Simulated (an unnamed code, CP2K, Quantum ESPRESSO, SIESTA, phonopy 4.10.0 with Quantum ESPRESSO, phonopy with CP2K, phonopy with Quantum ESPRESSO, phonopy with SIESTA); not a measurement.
## BN (P6_3mc): zone-centre modes from displaced atoms

Wanted: relaxed cell and Γ modes of BN (P6_3mc), from more than one program.

Method: DFT LDA, plane waves, GBRV ultrasoft pseudopotentials (first level), in Quantum ESPRESSO 7.5.

### 1. Starting point

The structure is hexagonal, space group P6_3mc (No. 186). Conventional cell: a = 2.554 Å, b = 2.554 Å, c = 4.227 Å, α = 90.00°, β = 90.00°, γ = 120.00°. Nearest to B lie 4 N at 1.57 to 1.58 Å. Nearest to N lie 4 B at 1.57 to 1.58 Å. Farther neighbours and most contacts between anions are not listed.

Coordinates:

```cif
data_structure
_symmetry_space_group_name_H-M 'P 1'
_symmetry_Int_Tables_number 1
_cell_length_a 2.5539
_cell_length_b 2.5539
_cell_length_c 4.2269
_cell_angle_alpha 90.000
_cell_angle_beta 90.000
_cell_angle_gamma 120.000
_cell_volume 23.88
loop_
_atom_site_label
_atom_site_type_symbol
_atom_site_fract_x
_atom_site_fract_y
_atom_site_fract_z
_atom_site_occupancy
B1 B 0.66667 0.33333 0.99972 1
B2 B 0.33333 0.66667 0.49972 1
N3 N 0.66667 0.33333 0.62528 1
N4 N 0.33333 0.66667 0.12528 1
```

### 2. A probe with smearing

A cheap run with smearing and empty bands tells whether the crystal has a gap, which sets the smearing width and the k meshes later on.

This step: DFT LDA, scalar-relativistic, plane waves, PAW; PAW set soft_1 (unnamed code).

File input.yaml:

```yaml
crystal:
  lattice:
    - [2.5539396, 0.0, 0.0]
    - [-1.2769698, 2.21177657, 0.0]
    - [0.0, 0.0, 4.226855]
  atoms:
    - { symbol: B, position: [0.66666667, 0.33333333, 0.999724] }
    - { symbol: B, position: [0.33333333, 0.66666667, 0.499724] }
    - { symbol: "N", position: [0.66666667, 0.33333333, 0.625276] }
    - { symbol: "N", position: [0.33333333, 0.66666667, 0.125276] }
kpoints:
  mp_grid: { grid: [9, 9, 4] }
hamiltonian:
  xc: lda
  pseudopotentials: { kind: paw, paw: { folder: soft_1 }, xc_functional: pbe }
scf:
  occupations: { method: gaussian, width: 0.1 }
output:
  forces: true
  stress: true
  eigenvalues: true
```

Command:

```bash
> dft run input.yaml --threads 4 --pin off --max-ram 9216MiB --backend cpu --events-out ev --progress --plain --runs-dir out
```

Numbers of over 12 decimals in the logs are rounded to 6 here.

The log of the run:

```text
Engine: dft, aarch64-unknown-linux-gnu
Pseudopotentials: kind: paw
Pseudopotential: B, paw, valence charge 3, recommended cutoff 420 eV (normal), soft_1/B.paw
Pseudopotential: N, paw, valence charge 5, recommended cutoff 420 eV (normal), soft_1/N.paw
Functional definition: SPW92
  exchange = slater_x
  correlation = pw_c
Crystal: 4 atoms, lattice volume = 23.876 Å³
Basis set: ecut = 420 eV, 465 PW (Γ)
Bands: 12, of which v1, the nominal top of the filled ones, is band 8 counted from 1 (7 counted from 0)
Symmetry: 12 space group operations
Space group: P63mc (ITA 186), of the structure as read, at distance tolerance 2.9e-5 Å
k-points: 36 of 324 (time reversal used)
Non-local potential: B, projectors of the file, l = 0: 2, l = 1: 2, l = 2: 1
Non-local potential: N, projectors of the file, l = 0: 2, l = 1: 2, l = 2: 1
PAW form: soft (Blöchl's): semilocal exchange-correlation on the pseudo side does not see the compensation charge
[...]
E_closure    = -0.000000  (closes the sum)
  Σ components = -1052.831572   (vs F -1052.831572, Δ=0.00e0)
--- Forces (eV/Å), atoms counted from 1 ---
  atom   1  B      0.00000000    -0.00000000     0.02483022
  atom   2  B      0.00000000     0.00000000     0.02483022
  atom   3  N      0.00000000     0.00000000    -0.02482301
  atom   4  N     -0.00000000    -0.00000000    -0.02482301
  max |Σ_I F_I| component: 1.44e-5 eV/Å
--- Stress (GPa, compression-positive) ---
      -13.799581      -0.000000       0.000000
        0.000000     -13.799581       0.000000
        0.000000       0.000000     -14.191473
  P = ⅓ Tr σ = -13.9302 GPa (-139.302 kbar)
--- Band table (eV; the first three rows and the last of 36) ---
  k-point 0: bands = [... 4 lower, 8.7955, 10.6217, 10.9003, 10.9003, 19.1067, 19.1067, 19.3216, 20.3732]
  k-point 1: bands = [... 4 lower, 9.0531, 9.0531, 10.5261, 10.5261, 19.5419, 19.5419, 19.9326, 20.3448]
  k-point 2: bands = [... 4 lower, 9.7337, 9.7337, 9.7337, 9.7337, 20.2662, 20.2662, 20.6497, 20.6497]
  k-point 35: bands = [... 4 lower, 3.1857, 3.1857, 7.8798, 7.8798, 20.1096, 20.1096, 20.8317, 20.8317]
[key lines of the parts left out:]
SCF converged after 7 iterations
Free energy (F): -1052.831572 eV
Fermi energy:    13.392103 eV
```

The job ended after 0.4 s (4 threads of Arm Neoverse V2, shared host; peak memory 0.26 GiB).

Numbers from this step:

| Quantity | Value |
| --- | --- |
| pressure | -13.93 GPa |
| gap on the k-mesh | 4.984 eV |
| volume per atom | 5.969 Å³ |

A gap of 5.0 eV opens on this mesh, so the crystal is taken as an insulator; the start stands at -14 GPa.

### 3. Relaxing the cell, Quantum ESPRESSO LDA

A level has its own equilibrium cell, which is sought here; levels that aren't relaxed below take the first one's cell. Plane waves with GBRV ultrasoft potentials: the basis doesn't move with the atoms and converges with the cutoff.

This step: DFT LDA, plane waves, GBRV ultrasoft pseudopotentials (Quantum ESPRESSO 7.5).

File relax.py:

```python
import os
import numpy as np
from ase.io import read, write
from ase.calculators.espresso import Espresso, EspressoProfile
from ase.constraints import FixSymmetry
from ase.optimize import BFGS
from ase.filters import FrechetCellFilter

def calculator(label):
    return Espresso(profile=EspressoProfile(command='mpirun -n 4 pw.x -nk 4', pseudo_dir=os.path.abspath('pseudo')), directory=label,
                    pseudopotentials={'B': 'B.upf', 'N': 'N.upf'}, kpts=(9, 9, 6),
                    input_data=dict(ecutwfc=61.0, ecutrho=366.0, occupations='smearing', smearing='gaussian', degauss=0.002, conv_thr=1e-10,
                                    mixing_beta=0.7, electron_maxstep=200, tprnfor=True, tstress=True, disk_io='none'))

atoms = read('POSCAR')
atoms.set_constraint(FixSymmetry(atoms, symprec=1e-3))
atoms.calc = calculator('relax')
opt = BFGS(FrechetCellFilter(atoms), trajectory='relax.traj')
if not opt.run(fmax=0.002, steps=80):
    raise RuntimeError('relaxation not converged')
print('cell', atoms.cell.cellpar().round(4), 'volume per atom', round(atoms.get_volume() / len(atoms), 4))
```

File POSCAR:

```
B  N 
 1.0000000000000000
     2.5539396000000001    0.0000000000000000    0.0000000000000000
    -1.2769698000000000    2.2117765700000001    0.0000000000000000
     0.0000000000000000    0.0000000000000000    4.2268549999999996
 B   N  
   2   2
Direct
  0.6666666700000000  0.3333333300000000  0.9997239999999998
  0.3333333300000000  0.6666666700000000  0.4997239999999999
  0.6666666700000000  0.3333333300000000  0.6252759999999999
  0.3333333300000000  0.6666666700000000  0.1252760000000000
```

Command:

```bash
> python relax.py
```

The log of the run:

```text
[clock times left out]
Step          Energy          fmax
BFGS:    0     -727.645472        0.481162
BFGS:    1     -727.654082        0.409991
BFGS:    2     -727.675854        0.035422
BFGS:    3     -727.675938        0.011129
BFGS:    4     -727.675943        0.001924
cell [  2.5259   2.5259   4.179   90.      90.     120.    ] volume per atom 5.7727
```

Step by step:

```
step  energy less that of the first step (eV)  largest force (eV/Å)  volume (Å³)
   1                                   0.0000                0.0204        23.88
   2                                  -0.0086                0.0034        23.76
   3                                  -0.0304                0.0358        23.08
   4                                  -0.0305                0.0113        23.09
   5                                  -0.0305                0.0005        23.09
```

```
conventional cell, symmetrised  before  after  change
                         a (Å)   2.554  2.526  -1.1 %
                         b (Å)   2.554  2.526  -1.1 %
                         c (Å)   4.227  4.179  -1.1 %
              volume (Å³/atom)    5.97   5.77  -3.3 %
```

Final coordinates:

```
CELL_PARAMETERS angstrom
2.52592 0.00000 0.00000
-1.26296 2.18751 0.00000
0.00000 0.00000 4.17900
ATOMIC_POSITIONS crystal
B 0.66667 0.33333 0.99970
B 0.33333 0.66667 0.49970
N 0.66667 0.33333 0.62530
N 0.33333 0.66667 0.12530
```

Worked out from the results:

```
volume per atom : 5.773 Å³
```

The cutoff is raised for this step, since the stress converges more slowly than the forces and a low one would shrink the cell.

### 4. Forces on displaced atoms, Quantum ESPRESSO LDA (own cell)

At the zone centre all cells move alike, so single atoms of the unit cell are moved, by 0.02 Å along the few directions that symmetry leaves unlike.

File forces.py:

```python
import os
import numpy as np
from ase.io import read, write
from ase.calculators.espresso import Espresso, EspressoProfile
from glob import glob

def calculator(label):
    return Espresso(profile=EspressoProfile(command='mpirun -n 4 pw.x -nk 4', pseudo_dir=os.path.abspath('pseudo')), directory=label,
                    pseudopotentials={'B': 'B.upf', 'N': 'N.upf'}, kpts=(9, 9, 6),
                    input_data=dict(ecutwfc=45.0, ecutrho=270.0, occupations='smearing', smearing='gaussian', degauss=0.002, conv_thr=1e-10,
                                    mixing_beta=0.7, electron_maxstep=200, tprnfor=True, tstress=False, disk_io='none'))

forces = []
for name in sorted(glob('POSCAR-*')):
    atoms = read(name, format='vasp')
    atoms.calc = calculator(name.replace('POSCAR', 'disp'))
    forces.append(atoms.get_forces())
    print(name, 'energy', round(atoms.get_potential_energy(), 6), 'eV  largest force', round(float(abs(forces[-1]).max()), 5), 'eV/A', flush=True)
np.save('forces.npy', np.array(forces))
```

File POSCAR:

```
B  N 
 1.0000000000000000
     2.5259152398341369    0.0000000000000000    0.0000000000000000
    -1.2629576199170685    2.1875067655026261    0.0000000000000000
     0.0000000000000000    0.0000000000000000    4.1789993999999995
 B   N  
   2   2
Direct
  0.6666666666666667  0.3333333333333333  0.9997027000000002
  0.3333333333333334  0.6666666666666666  0.4997027000000001
  0.6666666666666667  0.3333333333333333  0.6252972999999999
  0.3333333333333334  0.6666666666666666  0.1252973000000000
```

File displace.py:

```python
import phonopy
from phonopy.interface.calculator import read_crystal_structure, write_supercells_with_displacements

cell, info = read_crystal_structure('POSCAR', interface_mode='vasp')
ph = phonopy.Phonopy(cell, supercell_matrix=[1, 1, 1], primitive_matrix='P')
ph.generate_displacements(distance=0.02)
write_supercells_with_displacements('vasp', ph.supercell, ph.supercells_with_displacements)
ph.save('phonopy_disp.yaml')
print(len(ph.supercells_with_displacements), 'displaced supercells of', len(ph.supercell), 'atoms')
```

Command:

```bash
> python displace.py
> python forces.py
```

The log of the run:

```text
POSCAR-001 energy -727.649974 eV  largest force 0.61205 eV/A
POSCAR-002 energy -727.649911 eV  largest force 0.63928 eV/A
POSCAR-003 energy -727.649555 eV  largest force 0.67797 eV/A
POSCAR-004 energy -727.649574 eV  largest force 0.65783 eV/A
```

Hardware: 4 MPI ranks.

The largest force components lie between 0.61 and 0.68 eV/Å. The forces are taken at 45 Ry, well under the cutoff of the relaxation, so they carry a larger basis error.

### 5. From forces to phonons, Quantum ESPRESSO LDA (own cell)

Forces over shifts give the constants, symmetry fills in the rest, and the drift of the forces is removed so that the acoustic modes vanish at Γ.

File phonons.py:

```python
import numpy as np
import phonopy

ph = phonopy.load('phonopy_disp.yaml', produce_fc=False, is_nac=False)
f = np.load('forces.npy')
ph.forces = f - f.mean(axis=1, keepdims=True)
ph.produce_force_constants()
ph.symmetrize_force_constants()
ph.run_qpoints([[0, 0, 0]])
print('THz', np.round(ph.qpoints.frequencies[0], 3))
ph.set_irreps([0, 0, 0], degeneracy_tolerance=0.05)
ph.show_irreps()
```

Command:

```bash
> python phonons.py
```

The log of the run:

```text
THz [-0.    -0.     0.    14.237 14.237 29.502 29.502 29.504 31.43  32.409
 32.409 34.002]

-------------------------------
  Irreducible representations
-------------------------------
q-point: [0. 0. 0.]
Point group: 6mm
Point group at q-point: 6mm

Original rotation matrices:

     1         2         3         4         5         6
 --------  --------  --------  --------  --------  --------
  1  0  0   1 -1  0   0 -1  0  -1  0  0  -1  1  0   0  1  0
  0  1  0   1  0  0   1 -1  0   0 -1  0  -1  0  0  -1  1  0
  0  0  1   0  0  1   0  0  1   0  0  1   0  0  1   0  0  1

     7         8         9        10        11        12
 --------  --------  --------  --------  --------  --------
  0  1  0   1  0  0   1 -1  0   0 -1  0  -1  0  0  -1  1  0
  1  0  0   1 -1  0   0 -1  0  -1  0  0  -1  1  0   0  1  0
  0  0  1   0  0  1   0  0  1   0  0  1   0  0  1   0  0  1

Transformation matrix:

 1.000  0.000  0.000
 0.000  1.000  0.000
 0.000  0.000  1.000

Rotation matrices after transformation matrix:

     E        C6        C3        C2        C3        C6
 --------  --------  --------  --------  --------  --------
  1  0  0   1 -1  0   0 -1  0  -1  0  0  -1  1  0   0  1  0
  0  1  0   1  0  0   1 -1  0   0 -1  0  -1  0  0  -1  1  0
  0  0  1   0  0  1   0  0  1   0  0  1   0  0  1   0  0  1

    sgd       sgv       sgd       sgv       sgd       sgv
 --------  --------  --------  --------  --------  --------
  0  1  0   1  0  0   1 -1  0   0 -1  0  -1  0  0  -1  1  0
  1  0  0   1 -1  0   0 -1  0  -1  0  0  -1  1  0   0  1  0
  0  0  1   0  0  1   0  0  1   0  0  1   0  0  1   0  0  1

Character table:

  1 (  -0.000): Not found. Try adjusting tolerance value in IRREPS.
    ( 3,   0.0) ( 2,   0.0) ( 0,   0.0) ( 1, 180.0) ( 0,   0.0) ( 2,   0.0)
    ( 1,   0.0) ( 1,   0.0) ( 1,   0.0) ( 1,   0.0) ( 1,   0.0) ( 1,   0.0)

  4 (  14.237): E2
    ( 2,   0.0) ( 1, 180.0) ( 1, 180.0) ( 2,   0.0) ( 1, 180.0) ( 1, 180.0)
    ( 0,   0.0) ( 0,   0.0) ( 0,   0.0) ( 0,   0.0) ( 0,   0.0) ( 0,   0.0)

  6 (  29.502): Not found. Try adjusting tolerance value in IRREPS.
    ( 3,   0.0) ( 2, 180.0) ( 0,   0.0) ( 1,   0.0) ( 0,   0.0) ( 2, 180.0)
    ( 1, 180.0) ( 1,   0.0) ( 1, 180.0) ( 1,   0.0) ( 1, 180.0) ( 1,   0.0)

  9 (  31.430): A1
    ( 1,   0.0) ( 1,   0.0) ( 1,   0.0) ( 1,   0.0) ( 1,   0.0) ( 1,   0.0)
    ( 1,   0.0) ( 1,   0.0) ( 1,   0.0) ( 1,   0.0) ( 1,   0.0) ( 1,   0.0)

 10 (  32.409): E1
    ( 2,   0.0) ( 1,   0.0) ( 1, 180.0) ( 2, 180.0) ( 1, 180.0) ( 1,   0.0)
    ( 0,   0.0) ( 0,   0.0) ( 0,   0.0) ( 0,   0.0) ( 0,   0.0) ( 0,   0.0)

 12 (  34.002): B1
    ( 1,   0.0) ( 1, 180.0) ( 1,   0.0) ( 1, 180.0) ( 1,   0.0) ( 1, 180.0)
    ( 1, 180.0) ( 1,   0.0) ( 1, 180.0) ( 1,   0.0) ( 1, 180.0) ( 1,   0.0)
```

Worked out from the results:

* highest optical zone-centre mode (no LO-TO term): 1134 cm⁻¹
* lowest optical zone-centre mode: 474.9 cm⁻¹

No LO-TO term; unit eigenvectors of the mass-weighted matrix. The modes at Γ (shares of kinetic energy by element, %):

```
mode  frequency (cm⁻¹)  B %  N %
   1               0.0   44   56
   2               0.0   44   56
   3               0.0   44   56
   4             474.9   40   60
   5             474.9   40   60
   6             984.1   60   40
   7             984.1   60   40
   8             984.1   21   79
   9            1048.4   56   44
  10            1081.0   56   44
  11            1081.0   56   44
  12            1134.2   79   21
```

Displacements in mode 4 (474.9 cm⁻¹), the largest set to 1:
```
B1   0.00 -0.93  0.00
B2   0.00  0.93  0.00
N3   0.00  1.00  0.00
N4   0.00 -1.00  0.00
```

Displacements in mode 9 (1048.4 cm⁻¹), the largest set to 1:
```
B1   0.00  0.00  1.00
B2   0.00  0.00  1.00
N3   0.00  0.00 -0.77
N4   0.00  0.00 -0.77
```

The lowest optical mode at Γ lies at 475 cm⁻¹.

### 6. Relaxing the cell, SIESTA LDA TZP

A level has its own equilibrium cell, which is sought here; levels that aren't relaxed below take the first one's cell. Strictly confined atomic orbitals (TZP) keep the basis small; forces then carry an error of the basis and a ripple from the real-space grid.

This step: DFT LDA, numerical atomic orbitals (TZP), PseudoDojo norm-conserving pseudopotentials converted to PSML (SIESTA 5.4.2).

File relax.py:

```python
import os
import numpy as np
from ase.io import read, write
from ase.units import Rydberg
from ase.calculators.siesta import Siesta
from ase.calculators.siesta.parameters import Species
from ase.constraints import FixSymmetry
from ase.optimize import BFGS
from ase.filters import FrechetCellFilter

def calculator(label):
    return Siesta(label='siesta', directory=label, command='mpirun -n 4 siesta < PREFIX.fdf > PREFIX.out', xc='PW92', basis_set='TZP',
                  energy_shift=0.01 * Rydberg, mesh_cutoff=800 * Rydberg, spin='non-polarized', pseudo_path=os.path.abspath('pseudo'), symlink_pseudos=True,
                  species=[Species(symbol=e, basis_set='TZP', pseudopotential=e + '.psml') for e in ['B', 'N']],
                  fdf_arguments={'kgrid.MonkhorstPack': ['9 0 0 0.0', '0 9 0 0.0', '0 0 6 0.0'], 'SCF.DM.Tolerance': 1e-6, 'MaxSCFIterations': 200, 'SCF.MustConverge': True,
                                 'ElectronicTemperature': '0.01 eV', 'SCF.Mixer.Weight': 0.2, 'SCF.Mixer.History': 8, 'Diag.ParallelOverK': True,
                                 'Grid.CellSampling': ['0.5 0.5 0.0', '0.5 0.0 0.5', '0.0 0.5 0.5']})

atoms = read('POSCAR')
atoms.set_constraint(FixSymmetry(atoms, symprec=1e-3))
atoms.calc = calculator('relax')
opt = BFGS(FrechetCellFilter(atoms), trajectory='relax.traj')
if not opt.run(fmax=0.002, steps=80):
    raise RuntimeError('relaxation not converged')
print('cell', atoms.cell.cellpar().round(4), 'volume per atom', round(atoms.get_volume() / len(atoms), 4))
```

POSCAR is that of step 4.

Command:

```bash
> python relax.py
```

The log of the run:

```text
[clock times left out]
Step          Energy          fmax
BFGS:    0     -730.226434        0.072807
BFGS:    1     -730.226649        0.061056
BFGS:    2     -730.227146        0.019972
BFGS:    3     -730.227165        0.008364
BFGS:    4     -730.227167        0.000958
cell [  2.5302   2.5302   4.186   90.      90.     120.    ] volume per atom 5.8021
```

Step by step:

```
step  energy less that of the first step (eV)  largest force (eV/Å)  volume (Å³)
   1                                   0.0000                0.0162        23.09
   2                                  -0.0002                0.0037        23.11
   3                                  -0.0007                0.0199        23.20
   4                                  -0.0007                0.0083        23.21
   5                                  -0.0007                0.0005        23.21
```

```
conventional cell, symmetrised  before  after  change
                         a (Å)   2.526  2.530  +0.2 %
                         b (Å)   2.526  2.530  +0.2 %
                         c (Å)   4.179  4.186  +0.2 %
              volume (Å³/atom)    5.77   5.80  +0.5 %
```

The relaxed structure:

```cif
data_structure
_symmetry_space_group_name_H-M 'P 1'
_symmetry_Int_Tables_number 1
_cell_length_a 2.5302
_cell_length_b 2.5302
_cell_length_c 4.1860
_cell_angle_alpha 90.000
_cell_angle_beta 90.000
_cell_angle_gamma 120.000
_cell_volume 23.21
loop_
_atom_site_label
_atom_site_type_symbol
_atom_site_fract_x
_atom_site_fract_y
_atom_site_fract_z
_atom_site_occupancy
B1 B 0.66667 0.33333 0.99964 1
B2 B 0.33333 0.66667 0.49964 1
N3 N 0.66667 0.33333 0.62535 1
N4 N 0.33333 0.66667 0.12535 1
```

Worked out from the results:

| Property | Result |
| --- | --- |
| volume per atom | 5.802 Å³ |

Its volume is 0.5 % above that of the first level.

(Continued in part 2 of 2.)

[Host names and launcher messages were left out of these logs when they were recorded.]

[Logs are printed without paths, hosts, clocks, repeated set-up lines and the standing remarks that a program may print on its own settings, such as how far it seeks lower states.]

[Hosts, paths, dates, database ids (printed as entryN), source tags and the programs' standing remarks are cut or masked in the printed files.]
